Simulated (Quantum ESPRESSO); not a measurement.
# Band extrema and thermoelectric coefficients of LiHF2

Wanted: the gap, valleys, effective masses and constant-relaxation-time transport of LiHF2.

Method: DFT LDA, scalar-relativistic, plane waves, GBRV ultrasoft pseudopotentials, in Quantum ESPRESSO 7.5.

### 1. Starting point

The structure is trigonal, space group R-3m (No. 166). The conventional cell has a = 2.934 Å, b = 2.934 Å, c = 13.100 Å, α = 90.00°, β = 90.00°, γ = 120.00°. Li has 6 F at 1.99 Å nearest. H has 2 F at 1.14 Å nearest. F has 1 H at 1.14 Å and 3 Li at 1.99 Å nearest. Farther neighbours and most contacts between anions are not listed.

As a file:

```cif
data_structure
_symmetry_space_group_name_H-M 'P 1'
_symmetry_Int_Tables_number 1
_cell_length_a 4.6837
_cell_length_b 4.6837
_cell_length_c 4.6837
_cell_angle_alpha 36.505
_cell_angle_beta 36.505
_cell_angle_gamma 36.505
_cell_volume 32.55
loop_
_atom_site_label
_atom_site_type_symbol
_atom_site_fract_x
_atom_site_fract_y
_atom_site_fract_z
_atom_site_occupancy
Li1 Li 0.00000 0.00000 0.00000 1
H2 H 0.50000 0.50000 0.50000 1
F3 F 0.41330 0.41330 0.41330 1
F4 F 0.58670 0.58670 0.58670 1
```

### 2. A first look on a coarse mesh

A cheap first run: it tells metal from semiconductor and sets the mesh and the occupations of what follows.

probe.in

```
&CONTROL
  calculation = 'scf'
  prefix      = 'x'
  outdir      = './tmp'
  pseudo_dir  = './pseudo'
  tprnfor     = .true.
  tstress     = .true.
  verbosity   = 'high'
/
&SYSTEM
  ibrav       = 0
  nat         = 4
  ntyp        = 3
  ecutwfc     = 45.0
  ecutrho     = 270.0
  occupations = 'smearing'
  smearing    = 'gaussian'
  degauss     = 0.01
/
&ELECTRONS
  conv_thr         = 1.0d-07
  mixing_beta      = 0.7
  electron_maxstep = 100
/
ATOMIC_SPECIES
 Li      6.9400  Li.upf
 H       1.0080  H.upf
 F      18.9984  F.upf
CELL_PARAMETERS angstrom
     1.466983822    0.846963505    4.366689000
    -1.466983822    0.846963505    4.366689000
     0.000000000   -1.693927009    4.366689000
ATOMIC_POSITIONS crystal
 Li     0.000000000   0.000000000   0.000000000
 H      0.500000000   0.500000000   0.500000000
 F      0.413302000   0.413302000   0.413302000
 F      0.586698000   0.586698000   0.586698000
K_POINTS automatic
 9 9 9 0 0 0
```

The run is started by

```
> OMP_NUM_THREADS=1 mpirun -n 4 pw.x -nk 4 -in probe.in > probe.out
```

Log:

```text
Program PWSCF v.7.5

     This program is part of the open-source Quantum ESPRESSO suite
     for quantum simulation of materials; please cite
         "P. Giannozzi et al., J. Phys.:Condens. Matter 21 395502 (2009);
         "P. Giannozzi et al., J. Phys.:Condens. Matter 29 465901 (2017);
         "P. Giannozzi et al., J. Chem. Phys. 152 154105 (2020);
     in publications or presentations arising from this work. More details at

     Message from routine setup:
     using ibrav=0 with symmetry is DISCOURAGED, use correct ibrav instead

     G-vector sticks info
     --------------------
     sticks:   dense  smooth     PW     G-vecs:    dense   smooth      PW
     Sum        1005     661    223                16501     8927    1767

     Using Slab Decomposition

     bravais-lattice index     =            0
     lattice parameter (alat)  =       8.8510  a.u.
     unit-cell volume          =     219.6798 (a.u.)^3
     number of atoms/cell      =            4
     number of atomic types    =            3
     number of electrons       =        18.00
     number of Kohn-Sham states=           13
     kinetic-energy cutoff     =      45.0000  Ry
     charge density cutoff     =     270.0000  Ry
     scf convergence threshold =      1.0E-07
     mixing beta               =       0.7000
     number of iterations used =            8  plain     mixing
     Exchange-correlation=  SLA  PZ   NOGX NOGC
                           (   1   1   0   0   0   0   0)

     celldm(1)=   8.850974  celldm(2)=   0.000000  celldm(3)=   0.000000
     celldm(4)=   0.000000  celldm(5)=   0.000000  celldm(6)=   0.000000

     crystal axes: (cart. coord. in units of alat)
               a(1) = (   0.313208   0.180831   0.932309 )
               a(2) = (  -0.313208   0.180831   0.932309 )
               a(3) = (   0.000000  -0.361662   0.932309 )

     reciprocal axes: (cart. coord. in units 2 pi/alat)
               b(1) = (  1.596382  0.921672  0.357535 )
               b(2) = ( -1.596382  0.921672  0.357535 )
               b(3) = (  0.000000 -1.843343  0.357535 )

     PseudoPot. # 1 for Li read from file:
     ./pseudo/Li.upf
     Pseudo is Ultrasoft, Zval =  3.0
     Using radial grid of  751 points,  5 beta functions with:
                l(1) =   0
                l(2) =   0
                l(3) =   0
                l(4) =   1
                l(5) =   1
     Q(r) pseudized with 10 coefficients,  rinner =    1.150   1.150   1.150

     PseudoPot. # 2 for H  read from file:
     ./pseudo/H.upf
     Pseudo is Ultrasoft, Zval =  1.0
     Using radial grid of  615 points,  2 beta functions with:
                l(1) =   0
                l(2) =   0
     Q(r) pseudized with  8 coefficients,  rinner =    0.700

     PseudoPot. # 3 for F  read from file:
     ./pseudo/F.upf
     Pseudo is Ultrasoft, Zval =  7.0
     Using radial grid of  799 points,  4 beta functions with:
                l(1) =   0
                l(2) =   0
                l(3) =   1
                l(4) =   1
     Q(r) pseudized with  8 coefficients,  rinner =    0.950   0.950   0.950

     atomic species   valence    mass     pseudopotential
     Li                3.00     6.94000     Li( 1.00)
     H                 1.00     1.00800     H ( 1.00)
     F                 7.00    18.99840     F ( 1.00)

     12 Sym. Ops., with inversion, found

                                    s                        frac. trans.

      isym =  1     identity

 cryst.   s( 1) = (     1          0          0      )
                  (     0          1          0      )
                  (     0          0          1      )

 cart.    s( 1) = (  1.0000000 -0.0000000  0.0000000 )
                  ( -0.0000000  1.0000000  0.0000000 )
                  (  0.0000000 -0.0000000  1.0000000 )

      isym =  2     180 deg rotation - cart. axis [1,0,0]

 cryst.   s( 2) = (     0         -1          0      )
                  (    -1          0          0      )
                  (     0          0         -1      )

 cart.    s( 2) = (  1.0000000  0.0000000 -0.0000000 )
                  (  0.0000000 -1.0000000 -0.0000000 )
                  (  0.0000000  0.0000000 -1.0000000 )

      isym =  3     120 deg rotation - cryst. axis [0,0,1]

 cryst.   s( 3) = (     0          1          0      )
                  (     0          0          1      )
                  (     1          0          0      )

 cart.    s( 3) = ( -0.5000000 -0.8660254  0.0000000 )
                  (  0.8660254 -0.5000000  0.0000000 )
                  (  0.0000000  0.0000000  1.0000000 )

      isym =  4     120 deg rotation - cryst. axis [0,0,-1]

 cryst.   s( 4) = (     0          0          1      )
                  (     1          0          0      )
                  (     0          1          0      )

 cart.    s( 4) = ( -0.5000000  0.8660254 -0.0000000 )
                  ( -0.8660254 -0.5000000  0.0000000 )
                  ( -0.0000000  0.0000000  1.0000000 )

      isym =  5     180 deg rotation - cryst. axis [0,1,0]

 cryst.   s( 5) = (    -1          0          0      )
[...]
cart.    s( 5) = ( -0.5000000 -0.8660254  0.0000000 )
[...]
isym =  6     180 deg rotation - cryst. axis [1,1,0]

 cryst.   s( 6) = (     0          0         -1      )
[...]
cart.    s( 6) = ( -0.5000000  0.8660254 -0.0000000 )
[...]
isym =  7     inversion

 cryst.   s( 7) = (    -1          0          0      )
[...]
cart.    s( 7) = ( -1.0000000  0.0000000 -0.0000000 )
[...]
isym =  8     inv. 180 deg rotation - cart. axis [1,0,0]

 cryst.   s( 8) = (     0          1          0      )
[...]
cart.    s( 8) = ( -1.0000000 -0.0000000  0.0000000 )
[...]
isym =  9     inv. 120 deg rotation - cryst. axis [0,0,1]

 cryst.   s( 9) = (     0         -1          0      )
[...]
cart.    s( 9) = (  0.5000000  0.8660254 -0.0000000 )
[...]
isym = 10     inv. 120 deg rotation - cryst. axis [0,0,-1]

 cryst.   s(10) = (     0          0         -1      )
[...]
cart.    s(10) = (  0.5000000 -0.8660254  0.0000000 )
[...]
isym = 11     inv. 180 deg rotation - cryst. axis [0,1,0]

 cryst.   s(11) = (     1          0          0      )
                  (     0          0          1      )
                  (     0          1          0      )

 cart.    s(11) = (  0.5000000  0.8660254 -0.0000000 )
[...]
k =-0.3548 1.0241 0.1589 (  1125 PWs)   bands (ev):

[...]
k = 1.0643 0.6144-0.2384 (  1114 PWs)   bands (ev):

[...]
k = 1.0643 0.4096-0.1986 (  1122 PWs)   bands (ev):

[...]
k = 0.8869 0.5120-0.1589 (  1122 PWs)   bands (ev):

[...]
k =-0.0000-0.0000 0.3575 (  1098 PWs)   bands (ev):

[...]
k = 0.0000-0.2048 0.3973 (  1103 PWs)   bands (ev):

[...]
k =-0.0000 1.4337 0.0795 (  1107 PWs)   bands (ev):

[...]
occupation numbers
[...]
k =-0.0000 1.2289 0.1192 (  1116 PWs)   bands (ev):

[...]
occupation numbers
[...]
k =-0.1774-0.1024 0.4370 (  1105 PWs)   bands (ev):

[...]
occupation numbers
[...]
k =-0.1774 1.5361 0.1192 (  1106 PWs)   bands (ev):

[...]
occupation numbers
[...]
k =-0.1774 1.3313 0.1589 (  1119 PWs)   bands (ev):

   -40.4716 -21.5870 -20.6238  -5.8677  -3.0965  -3.0209  -2.2764  -1.8154
    -1.4536   9.7496  12.2848  14.8935  15.9085

     occupation numbers
     1.0000   1.0000   1.0000   1.0000   1.0000   1.0000   1.0000   1.0000
     1.0000   0.0000   0.0000   0.0000   0.0000

          k = 1.2416 0.7169-0.1986 (  1104 PWs)   bands (ev):

   -40.4797 -21.6389 -20.6996  -5.8278  -3.0956  -2.6579  -2.0626  -1.7383
    -1.2886   9.0461  11.8238  14.8676  16.5978

     occupation numbers
     1.0000   1.0000   1.0000   1.0000   1.0000   1.0000   1.0000   1.0000
     1.0000   0.0000   0.0000   0.0000   0.0000

          k = 0.0000-0.0000 0.4767 (  1107 PWs)   bands (ev):

   -40.4946 -21.7556 -20.8032  -5.8752  -3.0282  -1.8097  -1.8097  -1.2166
    -1.2166   7.6995  11.0032  14.6834  18.2988

     occupation numbers
     1.0000   1.0000   1.0000   1.0000   1.0000   1.0000   1.0000   1.0000
     1.0000   0.0000   0.0000   0.0000   0.0000

          k =-0.0000 1.6385 0.1589 (  1109 PWs)   bands (ev):

   -40.4904 -21.7162 -20.7829  -5.8270  -3.0712  -2.0963  -1.8770  -1.3588
    -1.2434   8.0986  11.2528  14.7142  17.6417

     occupation numbers
     1.0000   1.0000   1.0000   1.0000   1.0000   1.0000   1.0000   1.0000
     1.0000   0.0000   0.0000   0.0000   0.0000

     the Fermi energy is     4.4264 ev

!    total energy              =    -112.94164920 Ry
     estimated scf accuracy    <       0.00000008 Ry
     smearing contrib. (-TS)   =      -0.00000000 Ry
     internal energy E=F+TS    =    -112.94164920 Ry

     The total energy is F=E-TS. E is the sum of the following terms:
     one-electron contribution =     -58.39974129 Ry
     hartree contribution      =      36.49344437 Ry
     xc contribution           =     -22.36157447 Ry
     ewald contribution        =     -68.67377781 Ry

     convergence has been achieved in   6 iterations

     Forces acting on atoms (cartesian axes, Ry/au):

     atom    1 type  1   force =     0.00000000    0.00000000    0.00000000
     atom    2 type  2   force =     0.00000000    0.00000000    0.00000000
     atom    3 type  3   force =    -0.00000000   -0.00000000   -0.01034539
     atom    4 type  3   force =     0.00000000    0.00000000    0.01034539
     The non-local contrib.  to forces
     atom    1 type  1   force =    -0.00000000    0.00000000    0.00000000
     atom    2 type  2   force =    -0.00000000   -0.00000000   -0.00000000
     atom    3 type  3   force =     0.00000000    0.00000000    0.82485430
     atom    4 type  3   force =    -0.00000000   -0.00000000   -0.82485430
     The ionic contribution  to forces
     atom    1 type  1   force =    -0.00000000    0.00000000    0.00000000
     atom    2 type  2   force =     0.00000000   -0.00000000    0.00000000
     atom    3 type  3   force =     0.00000000   -0.00000000    0.40469408
     atom    4 type  3   force =    -0.00000000    0.00000000   -0.40469408
     The local contribution  to forces
     atom    1 type  1   force =    -0.00000000   -0.00000000    0.00000000
     atom    2 type  2   force =     0.00000000   -0.00000000    0.00000000
     atom    3 type  3   force =    -0.00000000    0.00000000   -1.23884801
     atom    4 type  3   force =     0.00000000   -0.00000000    1.23884801
     The core correction contribution to forces
[...]
The Hubbard contrib.    to forces
     atom    1 type  1   force =     0.00000000    0.00000000    0.00000000
     atom    2 type  2   force =     0.00000000    0.00000000    0.00000000
     atom    3 type  3   force =     0.00000000    0.00000000    0.00000000
     atom    4 type  3   force =     0.00000000    0.00000000    0.00000000
     The SCF correction term to forces
     atom    1 type  1   force =     0.00000000    0.00000000   -0.00000000
     atom    2 type  2   force =    -0.00000000    0.00000000   -0.00000000
     atom    3 type  3   force =    -0.00000000   -0.00000000   -0.00104577
     atom    4 type  3   force =    -0.00000000    0.00000000    0.00104577

     Total force =     0.014631     Total SCF correction =     0.001479
     SCF correction compared to forces is large: reduce conv_thr to get better values

     Computing stress (Cartesian axis) and pressure

          total   stress  (Ry/bohr**3)                   (kbar)     P=      -16.17
  -0.00014395   0.00000000   0.00000000          -21.18        0.00        0.00
   0.00000000  -0.00014395   0.00000000            0.00      -21.18        0.00
   0.00000000   0.00000000  -0.00004180            0.00        0.00       -6.15

     kinetic stress (kbar)  18112.71      0.00      0.00
                               -0.00  18112.71     -0.00
                                0.00     -0.00  17034.58

     local   stress (kbar)  -3345.83      0.00      0.00
                                0.00  -3345.83     -0.00
                                0.00     -0.00 -12904.62

     nonloc. stress (kbar)    730.54     -0.00     -0.00
                               -0.00    730.54     -0.00
                                0.00     -0.00    401.96

     hartree stress (kbar)   7251.51     -0.00      0.00
                               -0.00   7251.51      0.00
                                0.00      0.00   9934.24

     exc-cor stress (kbar)  -4675.41      0.00      0.00
                                0.00  -4675.41      0.00
                                0.00      0.00  -4675.41

     corecor stress (kbar)      0.00      0.00      0.00
                                0.00      0.00      0.00
                                0.00      0.00      0.00

     ewald   stress (kbar) -18094.70      0.00     -0.00
                                0.00 -18094.70     -0.00
                               -0.00     -0.00  -9796.91

     hubbard stress (kbar)      0.00      0.00      0.00
                                0.00      0.00      0.00
                                0.00      0.00      0.00

     DFT-D   stress (kbar)      0.00      0.00      0.00
[...]
XDM     stress (kbar)      0.00      0.00      0.00
[...]
dft-nl  stress (kbar)      0.00      0.00      0.00
                                0.00      0.00      0.00
                                0.00      0.00      0.00

     TS-vdW  stress (kbar)      0.00      0.00      0.00
                                0.00      0.00      0.00
                                0.00      0.00      0.00

     MDB     stress (kbar)      0.00      0.00      0.00
                                0.00      0.00      0.00
                                0.00      0.00      0.00

     3D-RISM stress (kbar)      0.00      0.00      0.00
                                0.00      0.00      0.00
                                0.00      0.00      0.00

     Writing all to output data dir ./tmp/x.save/ :
     XML data file, charge density, pseudopotentials, collected wavefunctions

   JOB DONE.
```

Run time: 5.2 s. Hardware: 4 MPI ranks of Intel Xeon 6975P-C (Granite Rapids), shared host; peak memory 0.08 GiB; 20 s of CPU time.

This step gave:

```
free energy                  : -1536.6494 eV
energy per atom              : -384.1624 eV
volume per atom              : 8.138 Å³
pressure                     : -1.617 GPa
gap on the ground-state mesh : 8.05 eV
```

Force by atom:

```tsv
atom	x (eV/Å)	y (eV/Å)	z (eV/Å)	size
Li1	0.000	0.000	0.000	0.000
H2	0.000	0.000	0.000	0.000
F3	0.000	0.000	-0.266	0.266
F4	0.000	0.000	0.266	0.266
```

The cell starts stretched (-1.6 GPa), and the mesh shows a gap of 8.05 eV.

(Part 1 of 6 ends here.)

[Launcher and loader lines and one remark on files are left out of these logs.]

[Logs are printed without paths, hosts, clocks, repeated set-up lines and the standing remarks that a program may print on its own settings, such as how far it seeks lower states.]

[Hosts, paths, dates, database ids (printed as entryN), source tags and the programs' standing remarks are cut or masked in the printed files.]
